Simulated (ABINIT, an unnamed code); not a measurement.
# Quasiparticle gap of ZrSe2 (P-3m1) in ABINIT

Aim: the G0W0 gap of ZrSe2 (P-3m1) on PBE, step by step.

Calculated with ABINIT 10.8.3; PBE and many-body steps on it, plane waves.

**Experimental background.**

- Gap 1.2 eV: fundamental indirect gap, quoted from earlier experiment; bulk crystal (quoted in “Stress-Tuned Optical Transitions in Layered 1T-MX2 (M= Hf, Zr, Sn; X= S, Se) Crystals”, 2022, arxiv:2210.12074).

Most raw output is cut from this account.

## (1) Set-up

It takes space group P-3m1 (No. 164, trigonal). Conventional cell: a = 3.766 Å, b = 3.766 Å, c = 6.150 Å, α = 90.00°, β = 90.00°, γ = 120.00°. Nearest to Zr lie 6 Se at 2.69 Å. Se has 3 Zr at 2.69 Å nearest. Farther neighbours and most contacts between anions are not listed.

 The runs that relaxed it are not among those shown.

## (2) Ground state

This step: ABINIT 10.8.3; DFT, PBE, plane waves, norm-conserving pseudopotentials.

The ground-state density comes first.

File run.abi:

```
acell 3*1.0 Angstrom
rprim 
  3.765999999623 0.000000000087 0.000000000000
  -1.882999999887 3.261451670282 0.000000000000
  0.000000000000 0.000000000000 6.150000000000
ntypat 2
znucl 40 34
natom 3
typat 1 2 2
xred 
  -0.000000000000 -0.000000000000 0.000000000000
  0.666666666667 0.333333333333 0.741954167904
  0.333333333333 0.666666666667 0.258045832096
pp_dirpath "pseudos"
pseudos "Zr.upf, Se.upf"
ecut 39
ngkpt 6 6 4
nshiftk 1
shiftk 0 0 0
kptopt 1
chksymbreak 0
nband 27
occopt 1
tolvrs 1e-10
nstep 60
prtwf 0
optforces 0
optstress 0
indata_prefix "in"
outdata_prefix "out"
tmpdata_prefix "tmp"
```

The run is started by

```sh
$ OMP_NUM_THREADS=1 mpirun -n 8 abinit run.abi > log
```

Wall time 22 s (8 MPI ranks of Arm Neoverse V2, shared host); peak memory 0.77 GiB.

Numbers from this step:

* total energy: -7979.4720 eV
* gap: 0.1902 eV
* k of the valence top: 0, 0, 0
* k of the conduction bottom: 0.5, 0, 0.5
* least direct gap: 1.017 eV

The gap is indirect, with the least direct gap 0.83 eV higher.

## (3) Bands along the symmetry lines

The cheap functional maps the bands first; the places of the edges decide which points the dearer methods must see.

File run.abi:

```
acell 3*1.0 Angstrom
rprim 
  3.765999999623 0.000000000087 0.000000000000
  -1.882999999887 3.261451670282 0.000000000000
  0.000000000000 0.000000000000 6.150000000000
ntypat 2
znucl 40 34
natom 3
typat 1 2 2
xred 
  -0.000000000000 -0.000000000000 0.000000000000
  0.666666666667 0.333333333333 0.741954167904
  0.333333333333 0.666666666667 0.258045832096
pp_dirpath "pseudos"
pseudos "Zr.upf, Se.upf"
ecut 39
iscf -2
irdden 1
kptopt 0
nkpt 75
kpt 
  0.00000000 0.00000000 0.00000000
  0.06250000 0.00000000 0.00000000
  0.12500000 0.00000000 0.00000000
  0.18750000 0.00000000 0.00000000
  0.25000000 0.00000000 0.00000000
  0.31250000 0.00000000 0.00000000
  0.37500000 0.00000000 0.00000000
  0.43750000 0.00000000 0.00000000
  0.50000000 0.00000000 0.00000000
  0.47916667 0.04166667 0.00000000
  0.45833333 0.08333333 0.00000000
  0.43750000 0.12500000 0.00000000
  0.41666666 0.16666666 0.00000000
  0.39583333 0.20833333 0.00000000
  0.37500000 0.25000000 0.00000000
  0.35416666 0.29166666 0.00000000
  0.33333333 0.33333333 0.00000000
  0.29166666 0.29166666 0.00000000
  0.25000000 0.25000000 0.00000000
  0.20833333 0.20833333 0.00000000
  0.16666666 0.16666666 0.00000000
  0.12500000 0.12500000 0.00000000
  0.08333333 0.08333333 0.00000000
  0.04166667 0.04166667 0.00000000
  0.00000000 0.00000000 0.00000000
  0.00000000 0.00000000 0.06250000
  0.00000000 0.00000000 0.12500000
  0.00000000 0.00000000 0.18750000
  0.00000000 0.00000000 0.25000000
  0.00000000 0.00000000 0.31250000
  0.00000000 0.00000000 0.37500000
  0.00000000 0.00000000 0.43750000
  0.00000000 0.00000000 0.50000000
  0.06250000 0.00000000 0.50000000
  0.12500000 0.00000000 0.50000000
  0.18750000 0.00000000 0.50000000
  0.25000000 0.00000000 0.50000000
  0.31250000 0.00000000 0.50000000
  0.37500000 0.00000000 0.50000000
  0.43750000 0.00000000 0.50000000
  0.50000000 0.00000000 0.50000000
  0.47916667 0.04166667 0.50000000
  0.45833333 0.08333333 0.50000000
  0.43750000 0.12500000 0.50000000
  0.41666666 0.16666666 0.50000000
  0.39583333 0.20833333 0.50000000
  0.37500000 0.25000000 0.50000000
  0.35416666 0.29166666 0.50000000
  0.33333333 0.33333333 0.50000000
  0.29166666 0.29166666 0.50000000
  0.25000000 0.25000000 0.50000000
  0.20833333 0.20833333 0.50000000
  0.16666666 0.16666666 0.50000000
  0.12500000 0.12500000 0.50000000
  0.08333333 0.08333333 0.50000000
  0.04166667 0.04166667 0.50000000
  0.00000000 0.00000000 0.50000000
  0.50000000 0.00000000 0.50000000
  0.50000000 0.00000000 0.43750000
  0.50000000 0.00000000 0.37500000
  0.50000000 0.00000000 0.31250000
  0.50000000 0.00000000 0.25000000
  0.50000000 0.00000000 0.18750000
  0.50000000 0.00000000 0.12500000
  0.50000000 0.00000000 0.06250000
  0.50000000 -0.00000000 0.00000000
  0.33333333 0.33333333 0.50000000
  0.33333333 0.33333333 0.43750000
  0.33333333 0.33333333 0.37500000
  0.33333333 0.33333333 0.31250000
  0.33333333 0.33333333 0.25000000
  0.33333333 0.33333333 0.18750000
  0.33333333 0.33333333 0.12500000
  0.33333333 0.33333333 0.06250000
  0.33333333 0.33333333 0.00000000
istwfk *1
nband 29
nbdbuf 2
tolwfr 1e-08
nstep 40
prtwf 0
prtvol 0
indata_prefix "in"
outdata_prefix "out"
tmpdata_prefix "tmp"
```

The job ended after 33 s (8 MPI ranks; peak memory 0.75 GiB; 4.4 min of CPU time).

Numbers from this step:

```
gap                        : 0.1902 eV
k of the valence top       : 0, 0, 0
k of the conduction bottom : 0.5, 0, 0.5
least direct gap           : 1.017 eV
```

The gap is 0.190 eV, as in the run before at this level.

The electronic bands at the labelled points (eV, zero at the top of the highest filled band):

```
    point  band 19  band 20  band 21  band 22  band 23  band 24  band 25  band 26
        Γ    -2.67    -0.04    -0.04     0.00     1.02     1.02     1.38     4.12
  halfway    -2.78    -2.46    -1.12    -0.77     0.75     2.07     2.18     4.22
        M    -2.79    -2.49    -2.30    -1.40     0.41     2.54     2.92     4.71
  halfway    -2.63    -2.51    -2.49    -1.90     1.29     2.50     2.69     4.12
        K    -3.65    -2.40    -2.40    -1.82     1.75     2.56     2.56     3.98
  halfway    -3.14    -2.40    -1.89    -0.84     1.16     1.92     2.54     3.60
        Γ    -2.67    -0.04    -0.04     0.00     1.02     1.02     1.38     4.12
  halfway    -2.64    -1.12    -0.14    -0.14     1.00     1.00     1.72     4.35
        A    -2.61    -2.29    -0.25    -0.25     0.99     0.99     1.84     4.58
  halfway    -2.50    -2.31    -1.15    -1.08     0.72     2.16     2.61     3.65
        L    -2.71    -2.65    -1.01    -1.01     0.19     2.53     2.90     4.31
  halfway    -2.70    -2.64    -1.98    -1.42     0.93     2.45     2.59     4.12
        H    -3.39    -2.54    -2.09    -2.09     1.80     2.07     2.07     4.88
  halfway    -2.55    -2.03    -1.91    -1.13     1.39     1.56     2.84     3.83
        A    -2.61    -2.29    -0.25    -0.25     0.99     0.99     1.84     4.58
jump to L    -2.71    -2.65    -1.01    -1.01     0.19     2.53     2.90     4.31
  halfway    -2.64    -2.61    -1.63    -1.19     0.35     2.53     2.91     4.62
        M    -2.79    -2.49    -2.30    -1.40     0.41     2.54     2.92     4.71
jump to H    -3.39    -2.54    -2.09    -2.09     1.80     2.07     2.07     4.88
  halfway    -3.67    -2.24    -2.24    -2.13     1.78     2.29     2.29     4.42
        K    -3.65    -2.40    -2.40    -1.82     1.75     2.56     2.56     3.98
```

## (4) Empty states on the mesh, 3×3×2 mesh, 515 bands

The sums over transitions need many empty states on a uniform mesh; this step solves for them.

File run.abi:

```
acell 3*1.0 Angstrom
rprim 
  3.765999999623 0.000000000087 0.000000000000
  -1.882999999887 3.261451670282 0.000000000000
  0.000000000000 0.000000000000 6.150000000000
ntypat 2
znucl 40 34
natom 3
typat 1 2 2
xred 
  -0.000000000000 -0.000000000000 0.000000000000
  0.666666666667 0.333333333333 0.741954167904
  0.333333333333 0.666666666667 0.258045832096
pp_dirpath "pseudos"
pseudos "Zr.upf, Se.upf"
ecut 39
ngkpt 3 3 2
nshiftk 1
shiftk 0 0 0
kptopt 1
chksymbreak 0
irdden 1
istwfk *1
nband 515
prtvol 0
optdriver 6
gwr_task "HDIAGO"
paral_kgb 0
occopt 1
indata_prefix "in"
outdata_prefix "out"
tmpdata_prefix "tmp"
```

The job ended after 1.9 min (8 MPI ranks; peak memory 14 GiB; 15 min of CPU time).

This step gave:

* gap: 0.4718 eV
* k of the valence top: 0, 0, 0
* k of the conduction bottom: 0.3333, 0, 0.5
* least direct gap: 1.017 eV
* k points computed: 6
* lowest point of the top converged band, above the valence top: 187.6945 eV

On this mesh the gap is 0.472 eV. The earlier step found 0.190 eV, so this mesh misses an edge.

## (5) Screening, 3×3×2 mesh, 507 bands, screening to 272.1 eV

The RPA dielectric matrix is built and inverted for each q.

This step: RPA screening on PBE, plane waves, norm-conserving pseudopotentials.

Changes to run.abi since step 4:

```diff
@@ -21,10 +21,11 @@
 chksymbreak 0
-irdden 1
 istwfk *1
-nband 515
-prtvol 0
-optdriver 6
-gwr_task "HDIAGO"
-paral_kgb 0
 occopt 1
+irdwfk 1
+optdriver 3
+nband 507
+ecuteps 10
+inclvkb 2
+awtr 1
+symchi 1
 indata_prefix "in"
```

Elapsed: 2.4 min, on 8 MPI ranks; peak memory 3.5 GiB; 19 min of CPU time.

This step gave:

```
ε∞ with local fields, on this mesh, along the program's q direction : 33.15
the same without local fields                                       : 38.28
plasma frequency                                                    : 28.34 eV
plane waves in the screening matrix                                 : 761
```

Local fields lower ε∞ by 13 %. On a Γ-centred mesh this coarse the value itself is usually too large, while a short band sum pulls it down.

## (6) Self-energy, 3×3×2 mesh, 507 bands, screening to 272.1 eV

The self-energy is evaluated for the states that the input lists, and the levels follow from it, in one-shot runs by the linearised quasiparticle equation.

This step: G0W0 on PBE, plane waves, norm-conserving pseudopotentials.

Changes to run.abi since step 5:

```diff
@@ -24,8 +24,17 @@
 irdwfk 1
-optdriver 3
+optdriver 4
 nband 507
+gwcalctyp 0
+ecutsigx 39
+symsigma 1
+nkptgw 2
+kptgw 
+  0.0000000000 0.0000000000 0.0000000000
+  0.3333333333 0.0000000000 0.5000000000
+bdgw 
+  20 24
+  21 24
 ecuteps 10
-inclvkb 2
-awtr 1
-symchi 1
+irdscr 1
+ppmodel 1
 indata_prefix "in"
```

Elapsed: 1.8 min, on 8 MPI ranks; peak memory 4.5 GiB; 15 min of CPU time.

This step gave:

```
G0W0 gap on the points computed              : 1.728 eV
starting gap on the mesh                     : 0.4718 eV
k of the valence top                         : 0, 0, 0
k of the conduction bottom                   : 0.3333, 0, 0.5
Z at the valence top                         : 0.788
Z at the conduction bottom                   : 0.787
least direct G0W0 gap on the computed points : 2.496 eV
```

The gap on the mesh goes from 0.47 eV to 1.73 eV, a correction of +1.26 eV. The start differs from the 0.19 eV found before because the two sample other k points.

Limits: finite bands, cutoff and mesh; exchange with frozen shells missing; no spin-orbit coupling; coarse k mesh. v1 is the top filled band, c1 the lowest empty one. Levels before and after the correction, in eV, zero at the valence-band top of each column:

```
           conduction bottom  valence top
Kohn-Sham               0.47         0.00
     G0W0               1.73         0.00
```

```
                      level  energy (eV)
Kohn-Sham           Γ v3-v2       -0.039
Kohn-Sham              Γ v1        0.000
Kohn-Sham           Γ c1-c2        1.017
Kohn-Sham  (0.333 0 0.5) v2       -1.216
Kohn-Sham  (0.333 0 0.5) v1       -1.104
Kohn-Sham  (0.333 0 0.5) c1        0.472
Kohn-Sham  (0.333 0 0.5) c2        2.391
     G0W0           Γ v3-v2       -0.097
     G0W0              Γ v1        0.000
     G0W0           Γ c1-c2        2.496
     G0W0  (0.333 0 0.5) v2       -1.142
     G0W0  (0.333 0 0.5) v1       -1.017
     G0W0  (0.333 0 0.5) c1        1.728
     G0W0  (0.333 0 0.5) c2        3.792
```

## (7) Where the time went

Times are wall times on 8 MPI ranks of Arm Neoverse V2, shared host, good to a factor of about two.

```
                          step     time  share  memory (GiB)
                  ground state     22 s    5 %          0.77
bands along the symmetry lines     33 s    8 %          0.75
      empty states on the mesh  1.9 min   27 %            14
                     screening  2.4 min   34 %           3.5
                   self-energy  1.8 min   26 %           4.5
```

## (8) Outcome

| Quantity | Value |
| --- | --- |
| PBE gap | 0.19 eV, indirect |
| G0W0 gap on the mesh | 1.73 eV |
| G0W0 gap over the zone (rigid shift) | 1.45 eV |
| GW settings | 3×3×2 mesh, 507 bands, screening to 272.1 eV, Godby-Needs plasmon pole |
| known limits | not at the basis limit; exchange with frozen shells missing; mesh may overstate the screening; no spin-orbit coupling; coarse k mesh |

What this shows: G0W0 moves the gap on the mesh from 0.47 eV to 1.73 eV (+1.26 eV), with Z of 0.79 and 0.79 at the edges. The mesh misses the band edges by 0.28 eV in all; a rigid shift gives 1.45 eV for the zone. Local fields lower the RPA ε∞ on this mesh from 38.28 to 33.15; a Γ-centred mesh this coarse tends to raise both, most where the direct gap is narrow, while a short band sum lowers them. Only 2 of the mesh's irreducible points were corrected, so a valley elsewhere could overtake. Against experiment, by G0W0@PBE: the gap of 1.45 eV lies +0.25 eV from the measured 1.2 eV (indirect, quoted 2022). The calculation has static nuclei and no excitons; a measured gap holds zero-point and thermal motion, which mostly lowers it. Bands and cutoff are finite, so the gap is not at the basis limit. The miss can reach some tenths of an eV and take either sign; the mesh is an error of its own. In the G0W0 run levels were corrected at 2 k points alone, so a gap called «on the mesh» is the least over those, and an edge elsewhere would be missed. A denser mesh or path gives a starting gap of 0.19 eV: the GW mesh misses a band edge, so its gaps are not the fundamental one. The 3×3×2 mesh is coarse for this cell, which bears on the long-range parts of exchange and screening. The norm-conserving file of at least one element keeps a d shell over frozen s and p shells of the same row. Exchange with those shells is missing from the self-energy, an error of 0.3 to 0.9 eV in cases checked, whose sign depends on which edge lies on those atoms. The RPA ε∞ on this mesh reaches over 25; with a narrow direct gap a coarse mesh can overstate it, and the correction is then too small. The many-body steps are scalar-relativistic: spin-orbit coupling is not in them.

[Paths, hosts, dates, memory and timing lines, banners, echoed tables and standing remarks are left out of the program output.]

[Logs are printed without paths, hosts, clocks, repeated set-up lines and the standing remarks that a program may print on its own settings, such as how far it seeks lower states.]

[Runs of the session that timed out or met a known fault of the program may be left out.]

[Hosts, paths, dates, database ids (printed as entryN), source tags and the programs' standing remarks are cut or masked in the printed files.]

[G0W0 gaps are taken among the corrected bands and points alone; a level outside them can change the order at an edge.]

[Where the unnamed code stands beside ABINIT at settings called matched, ABINIT's density can come from a denser mesh and the files from another edition; pairs whose starting gaps differed by over 0.03 eV were left out, so agreement reads better than it is.]
